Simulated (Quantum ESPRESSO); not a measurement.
# Angle-resolved view of the (111) face of fcc Al (8-atom slab), part 3 of 3

How far below the vacuum do the levels of the (111) face of fcc Al (8-atom slab) lie, and where along the normal do they sit?

What experiments report for this system:
- Work function, clean Al(111): 4.24 eV (quoted literature experimental value). Quoted in “Microstructure, Corrosion and Mechanical Properties of TiC Particles/Al-5Mg Composite Fillers for Tungsten Arc Welding of 5083 Aluminum Alloy”, 2019, pmc:6766326.

Quantum ESPRESSO 7.5; DFT, PBEsol, plane waves, ultrasoft GBRV pseudopotentials, scalar-relativistic.

So far, work function, upper face (eV): step 4 (planar potential and vacuum level) 4.14.

## (5) Bands by layer

The bands are solved at chosen points on the fixed potential, and their plane-wave coefficients give each state's share by layer.

The input, bands.in:

```
&control
  calculation = 'bands'
  prefix = 'pes'
  outdir = './tmp'
  pseudo_dir = './pp'
  verbosity = 'high'
/
&system
  ibrav = 0
  nat = 8
  ntyp = 1
  ecutwfc = 40.0
  ecutrho = 200.0
  occupations = 'smearing'
  nbnd = 21
  smearing = 'fd'
  degauss = 0.00367
/
&electrons
  conv_thr = 4.8e-08
  mixing_beta = 0.3
  electron_maxstep = 120
  mixing_mode = 'local-TF'
  diago_full_acc = .true.
/
ATOMIC_SPECIES
Al 26.9815 al_pbesol_v1.uspp.F.UPF
CELL_PARAMETERS angstrom
 2.863782690 0.000000000 0.000000000
 1.431891350 2.480107410 0.000000000
 0.000000000 0.000000000 30.367883900
ATOMIC_POSITIONS crystal
Al 0.000000000 0.000000000 0.765645370
Al 0.666666670 0.666666670 0.689324720
Al 0.333333330 0.333333330 0.614240800
Al 0.000000000 0.000000000 0.538499040
Al 0.666666670 0.666666670 0.461500960
Al 0.333333330 0.333333330 0.385759200
Al 0.000000000 0.000000000 0.310675280
Al 0.666666670 0.666666670 0.234354630
K_POINTS crystal
48
 -0.33333333 0.33333333 0.00000000 1
 -0.36666667 0.31666667 0.00000000 1
 -0.40000000 0.30000000 0.00000000 1
 -0.43333333 0.28333333 0.00000000 1
 -0.46666667 0.26666667 0.00000000 1
 0.50000000 0.25000000 0.00000000 1
 ! [... 40 more points ...]
 -0.36666667 0.26666667 0.00000000 1
 -0.35000000 0.30000000 0.00000000 1
```

Command:

```console
OMP_NUM_THREADS=1 mpirun -n 4 pw.x -nk 4 -in bands.in > bands.out
```

The program printed:

```text
[banner, memory and clock lines left out]
Program PWSCF v.7.5 starts

          URL

     Atomic positions and unit cell read from directory:
     ./tmp/pes.save/

     Message from routine setup:
     using ibrav=0 with symmetry is DISCOURAGED, use correct ibrav instead

     G-vector sticks info

     bravais-lattice index     =            0
     lattice parameter (alat)  =       5.4118  a.u.
     unit-cell volume          =    1455.5317 (a.u.)^3
     number of atoms/cell      =            8
     number of atomic types    =            1
     number of electrons       =        24.00
     number of Kohn-Sham states=           21
     kinetic-energy cutoff     =      40.0000  Ry
     charge density cutoff     =     200.0000  Ry
     Exchange-correlation= SLA  PW   PSX  PSC
                           (   1   4  10   8   0   0   0)

     celldm(1)=   5.411765  celldm(2)=   0.000000  celldm(3)=   0.000000
     celldm(4)=   0.000000  celldm(5)=   0.000000  celldm(6)=   0.000000

     crystal axes: (cart. coord. in units of alat)
               a(1) = (   1.000000   0.000000   0.000000 )
               a(2) = (   0.500000   0.866025   0.000000 )
               a(3) = (   0.000000   0.000000  10.604116 )

     reciprocal axes: (cart. coord. in units 2 pi/alat)
               b(1) = (  1.000000 -0.577351  0.000000 )
               b(2) = (  0.000000  1.154701  0.000000 )
               b(3) = (  0.000000  0.000000  0.094303 )

     PseudoPot. # 1 for Al read from file:
     ./pp/al_pbesol_v1.uspp.F.UPF
     Pseudo is Ultrasoft + core correction, Zval =  3.0
     Generated by new atomic code, or converted to UPF format
     Using radial grid of  893 points,  3 beta functions with:
                l(1) =   0
                l(2) =   1
                l(3) =   2
     Q(r) pseudized with  8 coefficients,  rinner =    0.900   0.900   0.900
                                                       0.900   0.900

     atomic species   valence    mass     pseudopotential
     Al                3.00    26.98150     Al( 1.00)

     12 Sym. Ops., with inversion, found ( 6 have fractional translation)

                                    s                        frac. trans.

      isym =  1     identity

 cryst.   s( 1) = (     1          0          0      )
                  (     0          1          0      )
                  (     0          0          1      )

 cart.    s( 1) = (  1.0000000 -0.0000000  0.0000000 )
                  (  0.0000000  1.0000000  0.0000000 )
                  (  0.0000000  0.0000000  1.0000000 )

      isym =  2     180 deg rotation - cart. axis [1,0,0]

 cryst.   s( 2) = (     1          0          0      )    f =(  0.3333333 )
                  (     1         -1          0      )       (  0.3333333 )
                  (     0          0         -1      )       (  0.0000000 )

 cart.    s( 2) = (  1.0000000 -0.0000000  0.0000000 )    f =(  0.5000000 )
                  (  0.0000000 -1.0000000  0.0000000 )       (  0.2886750 )
                  (  0.0000000  0.0000000 -1.0000000 )       (  0.0000000 )

      isym =  3     120 deg rotation - cryst. axis [0,0,1]

 cryst.   s( 3) = (    -1          1          0      )
                  (    -1          0          0      )
                  (     0          0          1      )

 cart.    s( 3) = ( -0.5000000 -0.8660258  0.0000000 )
                  (  0.8660250 -0.5000000  0.0000000 )
                  (  0.0000000  0.0000000  1.0000000 )

      isym =  4     120 deg rotation - cryst. axis [0,0,-1]

 cryst.   s( 4) = (     0         -1          0      )
                  (     1         -1          0      )
                  (     0          0          1      )

 cart.    s( 4) = ( -0.5000000  0.8660258  0.0000000 )
[...]
isym =  5     180 deg rotation - cryst. axis [0,1,0]

 cryst.   s( 5) = (     0         -1          0      )    f =(  0.3333333 )
                  (    -1          0          0      )       (  0.3333333 )
                  (     0          0         -1      )       (  0.0000000 )

 cart.    s( 5) = ( -0.5000000 -0.8660258  0.0000000 )    f =(  0.5000000 )
                  ( -0.8660250  0.5000000  0.0000000 )       (  0.2886750 )
                  (  0.0000000  0.0000000 -1.0000000 )       (  0.0000000 )

      isym =  6     180 deg rotation - cryst. axis [1,1,0]

 cryst.   s( 6) = (    -1          1          0      )    f =(  0.3333333 )
                  (     0          1          0      )       (  0.3333333 )
                  (     0          0         -1      )       (  0.0000000 )

 cart.    s( 6) = ( -0.5000000  0.8660258  0.0000000 )    f =(  0.5000000 )
[...]
isym =  7     inversion

 cryst.   s( 7) = (    -1          0          0      )    f =(  0.3333333 )
[...]
cart.    s( 7) = ( -1.0000000  0.0000000  0.0000000 )    f =(  0.5000000 )
[...]
isym =  8     inv. 180 deg rotation - cart. axis [1,0,0]

 cryst.   s( 8) = (    -1          0          0      )
[...]
cart.    s( 8) = ( -1.0000000  0.0000000  0.0000000 )
[...]
isym =  9     inv. 120 deg rotation - cryst. axis [0,0,1]

 cryst.   s( 9) = (     1         -1          0      )    f =(  0.3333333 )
[...]
cart.    s( 9) = (  0.5000000  0.8660258  0.0000000 )    f =(  0.5000000 )
[...]
Dynamical RAM for          nlocal pot:       6.83 MB

     Dynamical RAM for                qrad:       0.32 MB

     Dynamical RAM for          rho,v,vnew:       7.68 MB

     Dynamical RAM for           G-vectors:       4.35 MB

     Dynamical RAM for          h,s,v(r/c):       0.08 MB

     Dynamical RAM for          <psi|beta>:       0.02 MB

     Dynamical RAM for                 psi:       3.98 MB

     Dynamical RAM for                hpsi:       3.98 MB

     Dynamical RAM for                spsi:       3.98 MB

     Dynamical RAM for      wfcinit/wfcrot:       4.00 MB

     Dynamical RAM for           addusdens:      18.80 MB

     The potential is recalculated from file :
     ./tmp/pes.save/charge-density

     negative rho (up, down):  1.224E-04 0.000E+00
     Starting wfcs are   32 randomized atomic wfcs

     Band Structure Calculation
     Davidson diagonalization with overlap

     Computing kpt #:     1  of    12 on this pool

     Computing kpt #:     2  of    12 on this pool

     Computing kpt #:     3  of    12 on this pool

     Computing kpt #:     4  of    12 on this pool

     Computing kpt #:     5  of    12 on this pool

     Computing kpt #:     6  of    12 on this pool

     Computing kpt #:     7  of    12 on this pool

     Computing kpt #:     8  of    12 on this pool

     Computing kpt #:     9  of    12 on this pool

     Computing kpt #:    10  of    12 on this pool

     Computing kpt #:    11  of    12 on this pool

     Computing kpt #:    12  of    12 on this pool

     ethr =  2.00E-10,  avg # of iterations = 48.6

     End of band structure calculation

          k =-0.3333 0.5774 0.0000 (  6162 PWs)   bands (ev):

    -0.0748  -0.0748  -0.0600   0.1492   0.1492   0.2150   0.5875   0.7359
     0.7359   1.2463   1.2463   1.3490   1.8491   1.8491   2.4050   2.7238
     3.7328   3.7328   4.5512   4.6268   4.6268

          k =-0.3667 0.5774 0.0000 (  6170 PWs)   bands (ev):

    -0.8083  -0.5605  -0.0563   0.3109   0.3303   0.5142   0.5527   0.6498
     1.0184   1.1275   1.3299   1.6228   1.6311   2.0446   2.5907   2.6443
     3.7269   3.9667   4.0840   4.9454   4.9756

          k =-0.4000 0.5774 0.0000 (  6198 PWs)   bands (ev):

    -1.5152  -1.2637  -0.7480  -0.1292   0.6145   0.7535   0.8103   0.9893
     1.0224   1.4498   1.4569   1.5713   1.9472   2.2131   2.7675   2.8602
     3.6308   4.0383   4.4755   4.6138   5.3581

          k =-0.4333 0.5774 0.0000 (  6216 PWs)   bands (ev):

    -2.1884  -1.9343  -1.4134  -0.7832   0.0243   0.9071   1.2311   1.2569
     1.4397   1.4843   1.7625   1.9435   2.1142   2.5914   2.8594   3.2629
     3.7910   4.0894   4.4735   4.8722   4.9739

          k =-0.4667 0.5774 0.0000 (  6219 PWs)   bands (ev):

    -2.8266  -2.5706  -2.0461  -1.4093  -0.5873   0.3490   1.4128   1.7375
     1.7793   1.9324   1.9342   2.2709   2.4881   2.9576   3.2261   3.6423
     3.9246   4.1466   4.3950   4.9448   5.4235

          k = 0.5000-0.0000 0.0000 (  6219 PWs)   bands (ev):

[...]
3.9400   4.3406   4.7316   5.4586   5.5657

          k = 0.4667-0.0000 0.0000 (  6227 PWs)   bands (ev):

[...]
4.3864   4.8701   5.1962   5.2608   6.0105

          k = 0.4333 0.0000 0.0000 (  6215 PWs)   bands (ev):

[...]
4.8526   5.1814   5.5224   5.7562   6.3744

          k = 0.4000-0.0000 0.0000 (  6235 PWs)   bands (ev):

[...]
5.3824   5.7222   5.8844   6.1455   6.6449

          k = 0.3667-0.0000 0.0000 (  6231 PWs)   bands (ev):

[...]
5.8168   6.2972   6.3644   6.7258   6.9812

          k = 0.3333 0.0000 0.0000 (  6245 PWs)   bands (ev):

[...]
k = 0.3000-0.0000 0.0000 (  6249 PWs)   bands (ev):

[...]
k = 0.2667-0.0000 0.0000 (  6245 PWs)   bands (ev):

[...]
k = 0.2333 0.0000 0.0000 (  6257 PWs)   bands (ev):

[...]
k = 0.2000-0.0000 0.0000 (  6263 PWs)   bands (ev):

[...]
k = 0.1667-0.0000 0.0000 (  6285 PWs)   bands (ev):

[...]
k = 0.1333 0.0000 0.0000 (  6307 PWs)   bands (ev):

[...]
k = 0.1000-0.0000 0.0000 (  6333 PWs)   bands (ev):

[...]
k = 0.0667-0.0000 0.0000 (  6343 PWs)   bands (ev):

[...]
k = 0.0333 0.0000 0.0000 (  6333 PWs)   bands (ev):

[...]
k = 0.0000 0.0000 0.0000 (  6343 PWs)   bands (ev):

[...]
k = 0.3889-0.2245 0.0000 (  6170 PWs)   bands (ev):

[...]
k = 0.4167-0.2406 0.0000 (  6156 PWs)   bands (ev):

[...]
k = 0.4444-0.2566 0.0000 (  6134 PWs)   bands (ev):

[...]
k = 0.4722-0.2726 0.0000 (  6144 PWs)   bands (ev):

[...]
k = 0.5000-0.2887 0.0000 (  6148 PWs)   bands (ev):

[...]
k =-0.4833 0.3175 0.0000 (  6148 PWs)   bands (ev):

[...]
k =-0.4667 0.3464 0.0000 (  6142 PWs)   bands (ev):

[...]
k =-0.4500 0.3753 0.0000 (  6166 PWs)   bands (ev):

[...]
k =-0.4333 0.4041 0.0000 (  6174 PWs)   bands (ev):

[...]
k =-0.4167 0.4330 0.0000 (  6194 PWs)   bands (ev):

[...]
4.1585   4.6508   5.2366   5.5492   5.7237

          k =-0.4000 0.4619 0.0000 (  6200 PWs)   bands (ev):

[...]
3.7565   4.5019   4.9604   5.2263   5.6698

          k =-0.3833 0.4907 0.0000 (  6194 PWs)   bands (ev):

[...]
0.9516   1.2532   2.0126   2.2639   2.5520   2.5539   2.9568   3.1515
     3.5435   4.1713   4.8465   5.1023   5.1433

          k =-0.3667 0.5196 0.0000 (  6188 PWs)   bands (ev):

    -0.7571  -0.7475  -0.5257  -0.4869  -0.0374   0.0581   0.5762   0.6574
     1.2197   1.4595   1.5573   1.7535   2.2214   2.2250   2.6840   2.7811
     3.6376   4.0885   4.3082   4.9505   5.2702

          k =-0.3500 0.5485 0.0000 (  6184 PWs)   bands (ev):

    -0.4339  -0.4242  -0.2048  -0.1651   0.2787   0.3729   0.6894   0.9018
     0.9042   1.0198   1.4448   1.5246   1.8033   1.9766   2.6141   2.6393
     3.5680   4.1767   4.2886   4.3682   5.2954

     XML data file, pseudopotentials, collected wavefunctions

                                        0.00s GPU  (     553 calls)
```

Wall time 32 s (4 MPI ranks of Intel Xeon Platinum 8259CL at 2.50GHz (Skylake/Cascade Lake), shared host); 2.1 min of CPU time.

A(k,E), total over k along the path and E. Zero: Fermi level.

Values in eV⁻¹, 12 rows by 16 columns, each cell a mean:
```
2.7 2.7 3.5 1.3 0.2 0.9 1.1 1.1 0.4 0.7 1.9 1.4 1.4 1.6 2.2 2.9
2.2 3.2 3.2 0.4 1.0 0.2 0.1 0.1 0.7 1.0 2.0 1.6 1.7 1.2 2.3 1.9
2.2 3.1 1.8 0.9 0.2 1.0 1.1 1.1 0.6 0.5 1.8 2.1 1.8 2.2 3.0 2.3
2.9 4.4 1.0 0.4 0.9 0.2 0.1 0.1 0.5 0.8 1.3 1.8 1.5 1.2 2.2 3.2
5.0 2.7 0.8 0.8 0.4 1.1 1.0 1.1 0.8 0.4 1.1 2.0 1.8 1.6 1.7 4.2
5.2 1.1 0.8 0.8 0.7 0.1 0.2 0.2 0.3 0.9 0.8 2.2 1.7 2.1 2.5 4.6
3.0 1.2 0.8 0.8 0.7 1.1 0.7 0.9 1.0 0.8 0.6 1.9 3.0 2.8 3.2 4.6
1.4 1.3 0.9 0.7 1.0 0.4 0.6 0.4 0.8 0.6 0.8 1.2 3.2 3.2 4.5 1.1
0.5 1.7 1.0 0.8 0.5 1.0 1.1 1.1 0.6 0.9 0.8 1.2 3.5 4.1 1.2 0.1
0.1 1.5 1.2 0.8 0.9 0.5 0.2 0.3 1.0 0.7 1.1 1.6 1.2 0.3 0.1 0.1
0.0 0.9 1.6 1.0 0.8 0.8 1.1 1.0 0.5 1.0 1.1 1.8 0.2 0.1 0.1 0.0
0.0 0.2 1.8 1.2 0.9 1.1 0.7 0.9 1.0 1.0 1.4 1.2 0.1 0.0 0.0 0.0
```
Columns: k along the path (Å⁻¹) from 0 to 3.46; rows upwards: E (eV) from -7.7 to 1.50.

A(k,E), top over k along the path and E. Zero: Fermi level.

Ten even steps from '0' (0.01 eV⁻¹) to '9' (1.53 eV⁻¹), each cell a mean:
```
554455100132223200222322113326
345573210001110001234223456263
644861012000000012142133311335
114642001200000220033422001521
365620200133233100133231245553
645620120000100001214424421466
458311012000000012003232123454
586111001200000220023323333265
984120200122222100212333331348
971101120000100001112431124359
932111112000000012020433443459
631120201200000220201253235567
222111020122223101101255655662
021111012000100011011134466730
033120201210000210111126667300
012211110023222101111136752000
003121011000100012021222100000
002311202100000120112120000000
000321110122112201111320000000
000222111001210012112300000000
000132111200000121213200000000
000022110132123202122100000000
```
Columns: k along the path (Å⁻¹) from 0 to 3.46; rows upwards: E (eV) from -7.7 to 1.50.

A(k,E), middle over k along the path and E. Zero: Fermi level.

Ten even steps from '_' (0.01 eV⁻¹) to '@' (2.83 eV⁻¹), each cell a mean:
```
++::..::----..______............____..::..::....____......**
::----======....____________________::::--......::--++..==--
==----++==..__....________________....::..__::........--::--
__..::--++::______..__________....____::::::....____..**..__
..::::==--__..______..........______..::::..::..::======--..
..::--**::____..____________________....::--..--==::__----..
--==**==__..__....______________....____::..::..__..::--====
++####..__..____....__________....____..--::....::::....++++
##**++....__..______::::..::::..____..__..::........__::==**
**##....__..__..________________________..==::____..::::++##
##--....________..________________..__..__--::::::--::====**
@@--......__..____..__________....__..__..::==::::::======@@
::....____..__..____..........__________....==++++==--==**==
..::....__..____..________________..__..__..------====**++__
__--::....__..____..__________....__........::======##++____
__......__..__..____..........______..__..__::**%%%%==______
____--......__....________________..__..__....----..________
____::::......__....__________..::__..__....::..____________
____..::::..__..__..::......::..____......::::______________
______--..........____......______..__..::::..______________
______..::....__....__________....__....::::________________
________::......____............__..__::::..________________
```
Columns: k along the path (Å⁻¹) from 0 to 3.46; rows upwards: E (eV) from -7.7 to 1.50.

Peaks of A(k,E) at the labelled points: for each region the eleven nearest the zero at most, each over 6 % of that point's highest, and the highest may be left out; weight and spread sum the levels within three half widths or 0.3 eV, so near peaks share levels. Peaks of the spectral function, the first 40 of 66 rows:

```tsv
point	weight on	E (eV)	A (1/eV)	weight near the peak	rms spread of levels (eV)
K	total	-3.3	11.22	6	0.123
K	total	-3.08	10.71	6	0.123
K	total	-2.5	8.231	3	0.07
K	total	-1.98	8.645	3	0.048
K	total	-1.38	6.957	2	0
K	total	-0.82	3.859	1	0
K	total	-0.52	3.708	1	0
K	total	0.5	6.597	2	0
K	total	1.38	8.685	3	0.036
K	top	-3.28	1.545	1.131	0.116
K	top	-3.06	2.585	1.131	0.116
K	top	-2.5	2.49	0.926	0.07
K	top	-1.98	2.289	0.746	0.042
K	top	-1.38	1.341	0.371	0
K	top	-0.82	1.325	0.358	0
K	top	-0.52	1.282	0.354	0
K	top	0.5	1.792	0.544	0
K	top	1.38	2.218	0.741	0.031
K	middle	-3.3	6.146	2.504	0.107
K	middle	-3.1	3.265	2.504	0.107
K	middle	-2.5	2.86	1.025	0.069
K	middle	-1.94	3.518	1.304	0.051
K	middle	-1.38	2.821	0.82	0
K	middle	-0.82	0.574	0.115	0
K	middle	-0.5	0.675	0.17	0
K	middle	0.5	2.231	0.673	0
K	middle	1.36	3.894	1.381	0.038
Γ	total	-6.54	3.208	1	0
Γ	total	-5.14	3.202	1	0
Γ	total	-3.88	3.215	1	0
Γ	total	-2.18	3.206	1	0
Γ	total	-0.48	3.205	1	0
Γ	total	1.16	3.218	1	0
Γ	top	-6.54	0.878	0.274	0
Γ	top	-5.14	0.897	0.28	0
Γ	top	-3.88	0.911	0.283	0
Γ	top	-2.18	0.904	0.282	0
Γ	top	-0.48	0.945	0.295	0
Γ	top	1.16	0.977	0.304	0
Γ	middle	-6.54	1.319	0.413	0
```

States with weight above 0.08 nearest the zero at K of the zone, within the window kept, -8.0 to 1.5 eV (levels that the program groups as degenerate share a row):

```tsv
E (eV)	weight, total	weight, top	weight, middle
-2.64	1.00	0.30	0.33
-2.50	2.00	0.62	0.69
-1.99	2.00	0.58	0.66
-1.88	1.00	0.16	0.65
-1.38	2.00	0.37	0.82
-0.83	1.00	0.36	0.12
-0.51	1.00	0.35	0.17
0.50	2.00	0.54	0.67
1.32	1.00	0.16	0.62
1.40	2.00	0.58	0.76
```

States with weight above 0.08 nearest the zero at Γ of the zone, within the window kept, -8.0 to 1.5 eV (levels that the program groups as degenerate share a row):

```tsv
E (eV)	weight, total	weight, top	weight, middle
-7.78	1.00	0.28	0.33
-6.53	1.00	0.27	0.41
-5.13	1.00	0.28	0.27
-3.87	1.00	0.28	0.29
-2.19	1.00	0.28	0.38
-0.49	1.00	0.29	0.28
1.16	1.00	0.30	0.27
```

States with weight above 0.08 nearest the zero at M of the zone, within the window kept, -8.0 to 1.5 eV (levels that the program groups as degenerate share a row):

```tsv
E (eV)	weight, total	weight, top	weight, middle
-3.86	1.00	0.29	0.33
-3.77	1.00	0.21	0.52
-3.19	1.00	0.21	0.36
-2.88	1.00	0.28	0.25
-2.09	1.00	0.30	0.27
-1.62	1.00	0.28	0.33
-0.67	1.00	0.21	0.53
-0.65	1.00	0.31	0.35
0.64	1.00	0.30	0.26
0.74	1.00	0.27	0.26
```

## (6) Summary of results

```json
{
 "work function": "4.14 eV"
}
```

The Fermi level of the (111) face of fcc Al (8-atom slab) lies 4.14 eV below the vacuum. No level with weight over 0.3 between −3.0 and 1.5 eV at the labelled points has over 36 % of its weight in the top region and under 6 % in the middle, the test used here for a surface state; levels near these limits can still be surface states of a thicker slab. Against experiment, the work function is 4.14 eV here and 4.24 eV measured (quoted in “Microstructure, Corrosion and Mechanical Properties of TiC Particles/Al-5Mg Composite Fillers for Tungsten Arc Welding of 5083 Aluminum Alloy”, 2019, pmc:6766326), 0.10 eV lower in the calculation. Small or evenly spaced maxima in the DOS and spectra can be ripples of the k-mesh or the slab's few quantum-well levels.

[Logs are printed without paths, hosts, clocks, repeated set-up lines and the standing remarks that a program may print on its own settings, such as how far it seeks lower states.]

[Hosts, paths, dates, database ids (printed as entryN), source tags and the programs' standing remarks are cut or masked in the printed files.]

[Maps of the electrostatic potential energy from the unnamed code leave out the sawtooth potential of an applied field or a dipole correction, so their vacuum need not be flat; work functions include it.]
